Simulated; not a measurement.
# V_S-H (0) in a 54-atom cell of ZnS (F-43m), part 2 of 2

One charge state (0) of a complex in ZnS (F-43m), run in a cell of 54 host atoms with 1 S taken out and 1 H put in.

Plane-wave PAW DFT, r2SCAN; relaxation and single points of a defect supercell.

So far. Step 2 (Relaxing the atoms, r2SCAN): Neighbours of the added atoms: H54: Zn34 1.72, Zn28 1.76, Zn16 3.02 Å.

### 3. Levels and charges at this geometry

Level of this step: plane-wave PAW DFT, r2SCAN; single point of a neutral defect supercell on the structure relaxed with r2SCAN; PAW set soft_1.

Defect states can disperse in a cell of this size, so the energy is taken again at a 2×2×2 shifted mesh, on the relaxed structure. This run also reports how far each state near the gap is spread, and the spin density at the nuclei.

The sampling is now a 2×2×2 shifted mesh.

Contents of q0_M1.point/input.yaml:

```yaml
crystal:
  checkpoint: "../q0_M1.relax.run"
  host: checkpoint
basis:
  ecutwfc: 500
  xc_grid: 2
hamiltonian:
  xc: r2scan
  pseudopotentials: { kind: paw, paw: { folder: soft_1 } }
kpoints:
  mp_grid: { grid: [2, 2, 2], shift: [0.5, 0.5, 0.5] }
magnetization:
  spin_polarized: true
  initial_magnetization: 1
  spin_locking: { lock_magnetization: hard }
scf:
  occupations: { method: fermi_dirac, width: 0.01 }
  max_iter: 100
output:
  forces: true
  eigenvalues: true
  charged_corrections:
    epsilon: 6.09
    static_epsilon: 9.21
    defect_position: [0.25, 0.583333, 0.583333]
  eigenstates: { localisation: true }
  populations: true
  efg: {}
checkpoint:
  read: "../q0_M1.relax.run"
  write: "../q0_M1.point.run"
  compress: false
  write_wavefunctions: false
  write_every: 100000
```

Command:

```bash
$ dft run input.yaml --threads 4 --pin off --max-ram 15073MiB --backend cpu --events-out ev --progress --plain --runs-dir out
```

Numbers of over 12 decimals in the logs are rounded to 6 here.

The log of the run:

```text
[...]
crystal.checkpoint: the structure is that of <dir>, a `relax` run, at its step 12: its result, under r2scan at a charge of 0 e; 54 atoms read, 0 with a starting moment; crystal.structure_sha256 for this input is
[...]
Crystal: 54 atoms, lattice volume = 1057.178 Å³
Basis set: ecut = 500 eV, 26813 PW (Γ), exchange–correlation on 180×180×180 points (8 copies of the dense FFT grid, shifted against one another)
Bands: 295, of which v1, the nominal top of the filled ones, is band 241 counted from 1 (240 counted from 0)
Symmetry: 1 space group operations
[...]
k-points: 4 of 8 (time reversal used)
[...]
Stability of the state it starts from, as read at its close in the collinear treatment: not read, because the mixer in use, unlike msr1, does not test its closes by its own steps (another_mixer); its run was given moments
Starting moments: Σ|m| = 1 μB on 54 of 54 sites; this step starts from the density that it was given
[...]
SCF iter  12: F=-113408.811539 eV  HF=-113408.811539 eV  |F-HF|=9.46e-10  |Δ(HF+E_count)|=   3.27e-9  Δρ=7.13e-7 (↑6.80e-7 ↓7.13e-7)  dr2=1.63e-8  dr2_τ=6.55e-11  dr2_m=1.49e-10  M=1.000 μB ∫|m|=1.102 μB  ethr=6.82e-12  ⟨swp⟩=3.0  Hψ=6029  notcnv=0
SCF 1 converged in 12 iterations: F = -113408.811539 eV  dr2 = 1.63e-8
[...]
this state was not tested for a lower state beside it, because the mixer in use, unlike msr1, does not test its closes by its own steps (another_mixer; see scf.mixing.algorithm and scf.lower_state_search)
SCF converged after 12 iterations
Magnetization: 1.0000 μB (241.0000 up, 240.0000 down)
Absolute magnetization: 1.1169 μB (∫|ρ↑−ρ↓|, with the PAW one-centre terms)
[...]
Per-site moments (μB) at R_I (Å): [(-1.9166734967846985e-5, 0.959814), (0.000866357, 0.961992), (-0.000317094, 0.960904), [... 51 left out ...]
Free energy (F): -113408.811539 eV
[...]
Internal energy: -113408.811539 eV  (E = F + TS)
E sigma→0 (E₀):  -113408.811539 eV
Fermi energy:    7.448465 (↑ 7.715284, ↓ 6.558026) eV
[...]
--- Forces (eV/Å), atoms counted from 1 ---
  atom   1  Zn     0.02773389     0.02760342     0.02181036
  atom   2  S     -0.01815456    -0.02668563    -0.02870334
  [... 1 atom left out ...]
  atom   4  S     -0.02635432    -0.06555058    -0.02945506
  [... 10 atoms left out ...]
  atom  15  S      0.00030626    -0.03273454     0.00171762
  atom  16  Zn     0.00059920    -0.03701690     0.10274131
  [... 4 atoms left out ...]
  atom  21  S     -0.02047038    -0.01232907    -0.01192287
  [... 3 atoms left out ...]
  atom  25  S     -0.03703355     0.03878106     0.00243557
  [... 2 atoms left out ...]
  atom  28  Zn     0.04201732     0.09316678     0.03985395
  [... 3 atoms left out ...]
  atom  32  Zn     0.10910784    -0.04490280    -0.00438019
  [... 1 atom left out ...]
  atom  34  Zn    -0.00162072     0.01483120     0.00699654
  [... 12 atoms left out ...]
  atom  47  S     -0.00628351     0.04113174    -0.02920414
  [... 6 atoms left out ...]
  atom  54  H     -0.09117177    -0.04181886    -0.09051589
  max |Σ_I F_I| component: 9.96e-4 eV/Å
--- PAW observables at the nuclei: V_zz in 10²¹ V/m², potentials from the cell's mean, atoms counted from 1 ---
  [... 6 lines on atoms farther from the defect left out ...]
  atom   4  S  V_zz =    +2.761318   η = 0.1516   by run symmetry: allowed
            electrostatic potential = -1632.399815 V   contact ρ = 19866.317637 e/Å³   contact ρ_s (e/Å³): all electrons +0.113009, valence +0.110058
  [... 20 lines on atoms farther from the defect left out ...]
  atom  15  S  V_zz =    +2.421264   η = 0.0209   by run symmetry: allowed
[...]
atom  16  Zn V_zz =    +4.570179   η = 0.8462   by run symmetry: allowed
[...]
atom  21  S  V_zz =    -0.824293   η = 0.9583   by run symmetry: allowed
[...]
atom  25  S  V_zz =    +2.243618   η = 0.2680   by run symmetry: allowed
[...]
atom  28  Zn V_zz =    +3.588211   η = 0.1666   by run symmetry: allowed
[...]
atom  32  Zn V_zz =    +4.728912   η = 0.7874   by run symmetry: allowed
[...]
atom  34  Zn V_zz =    +3.719053   η = 0.2708   by run symmetry: allowed
[...]
atom  47  S  V_zz =    +2.235536   η = 0.2831   by run symmetry: allowed
[...]
atom  54  H  V_zz =    +0.975980   η = 0.0449   by run symmetry: allowed
[...]
--- Band table (eV; the first three rows and the last of 8) ---
[...]
[... further k-points left out ...]
--- Löwdin populations: 54 sites ---
  site symbol       q [e]    m [muB]
     0     Zn     10.6753    -0.0000
     1      S      7.1331     0.0008
  [... 1 atom left out ...]
     3      S      7.1157     0.0030
  [... 10 atoms left out ...]
    14      S      7.1190     0.0012
    15     Zn     10.8845     0.2238
  [... 4 atoms left out ...]
    20      S      7.1365     0.0046
  [... 3 atoms left out ...]
    24      S      7.1347     0.0152
  [... 2 atoms left out ...]
    27     Zn     10.6850     0.0011
  [... 3 atoms left out ...]
    31     Zn     10.8808     0.2192
  [... 1 atom left out ...]
    33     Zn     10.6802     0.0036
  [... 12 atoms left out ...]
    46      S      7.1348     0.0154
  [... 6 atoms left out ...]
    53      H      1.5843     0.0275
  spilling = 0.010927 (of n_electrons = 481.000000)
```

It took 6.1 min on 4 threads of Arm Neoverse V2, shared host; peak memory 8 GiB; 24 min of CPU time.

The column dr2 measures how far the density is from self-consistency, as an energy; F and HF (Harris–Foulkes) agree once it is small.

Under r2SCAN at a 2×2×2 shifted mesh the largest force component on this structure is 0.11 eV/Å, so it isn't at rest in these settings.

States next to the filling edge at the first k-point, on the run's own zero (eigenstates.tsv). The participation number counts the atoms that a state is spread over, of 54; bands count from 0.

```tsv
spin	band	energy (eV)	occupation	participation	largest share on	share
down	234	4.726	1.00	36.3	S47	0.05
down	235	4.848	1.00	43.3	S23	0.04
down	236	4.889	1.00	37.5	S37	0.05
down	237	4.901	1.00	38.5	S47	0.04
down	238	5.275	1.00	36.6	S19	0.04
down	239	5.290	1.00	37.9	S23	0.04
down	240	7.843	0.00	11.3	Zn16	0.18
down	241	8.699	0.00	41.9	Zn34	0.06
down	242	8.924	0.00	22.2	Zn28	0.12
down	243	9.346	0.00	46.7	Zn22	0.04
down	244	9.423	0.00	13.4	Zn32	0.17
up	235	4.833	1.00	41.8	S23	0.04
up	236	4.880	1.00	37.6	S37	0.05
up	237	4.889	1.00	38.0	S47	0.05
up	238	5.267	1.00	36.2	S19	0.04
up	239	5.272	1.00	36.9	S23	0.04
up	240	6.981	1.00	8.3	Zn16	0.22
up	241	8.594	0.00	37.0	Zn34	0.07
up	242	8.896	0.00	25.4	Zn28	0.11
up	243	9.072	0.00	8.7	Zn32	0.22
up	244	9.336	0.00	47.9	Zn22	0.03
up	245	9.563	0.00	47.7	Zn48	0.05
```

Under r2SCAN at the first k-point of a 2×2×2 shifted mesh, the highest filled state is spin up, spread over 8 of 54 atoms, and the lowest empty one, 0.86 eV above it, is spin down, spread over 11 of 54 atoms.

Valence electrons by atom (Löwdin), nearest atoms first, with the excess over far atoms of the same element, which can also hold differences between inequivalent host sites (the log counts sites from 0):

```tsv
atom	distance from the centre (Å)	electrons	excess
H54	1.02	1.584	-
Zn28	2.18	10.685	0.008
Zn32	2.26	10.881	0.204
Zn16	2.26	10.885	0.208
Zn34	2.27	10.680	0.003
S4	3.66	7.116	-0.019
S25	3.69	7.135	0.000
S15	3.69	7.119	-0.015
```

The largest moments in the atoms' spheres: Zn16 0.07, Zn32 0.06, H54 0.04, S45 0.03, S8 0.03, S51 0.03 μB.

Contact couplings A = (2/3) μ0 ge μB gN μN ρs / (2S h), for each element's most abundant magnetic isotope:

```tsv
atom	isotope	distance from the centre (Å)	contact spin density (e/Å³)	A (MHz)
Zn16	67Zn	2.26	7.53	312.6
Zn32	67Zn	2.26	7.32	304.0
H54	1H	1.02	0.153	101.3
Zn34	67Zn	2.27	0.714	29.6
S45	33S	3.86	0.563	28.7
S8	33S	3.86	0.556	28.3
S51	33S	3.84	0.532	27.1
S13	33S	3.84	0.526	26.8
Zn40	67Zn	5.86	0.355	14.8
Zn18	67Zn	5.86	0.352	14.6
```

From the caveats of place-levels on the r2SCAN run of this state at a 2×2×2 shifted mesh, each cut to its opening words:

- charge 0 (1 μB): flagged: stability check not made

### 4. Results

| Property | Result |
| --- | --- |
| charge | 0 |
| total moment | 1.00 μB, locked in the input |
| energy gained in the first finished relaxation of this state as set up | 0.88 eV, from the start as set up |
| largest displacement from the places given at the start | 0.79 Å |
| atoms nearest to the centre | H 1.02, Zn 2.18, Zn 2.26, Zn 2.26, Zn 2.27, S 3.66, S 3.69, S 3.69, S 3.70 Å |
| highest filled state at the first k-point | spin up, spread over 8 of 54 atoms |
| lowest empty state at the first k-point | 0.86 eV above it, spin down, spread over 11 of 54 atoms |
| largest contact hyperfine coupling | 313 MHz (67Zn, Zn16) |

At charge 0 the cell relaxes by 0.88 eV from its start (a figure that depends in part on that start) in its first finished relaxation; after the last one (r2SCAN) atoms stand up to 0.79 Å from the places given at the start; at the first k-point the highest filled state is spread over 8 of 54 atoms and the lowest empty one lies 0.86 eV above it. place-levels (r2SCAN) holds charge 0 at 1 μB, and puts (+1/0) at 2.30 eV above the valence top, with a gap of 2.70 eV. The energy fell by 0.878 eV from the randomly displaced start; against the sites as typed, H54 ends farthest off, by 0.79 Å, once the mean shift is taken out. What this leaves open: r2SCAN makes the gap too small and tends to spread out bound carriers; force components of up to 0.11 eV/Å remain in a run at the final settings.

[Logs are printed without paths, hosts, clocks, repeated set-up lines and the standing remarks that a program may print on its own settings, such as how far it seeks lower states.]

[Hosts, paths, dates, database ids (printed as entryN), source tags and the programs' standing remarks are cut or masked in the printed files.]

[A defect's name tells the site on which it was built; relaxed atoms can leave that site.]

[For some hosts the program warned that the k-mesh of the response run may be too coarse for force constants and the static dielectric constant; such warnings are not shown here.]
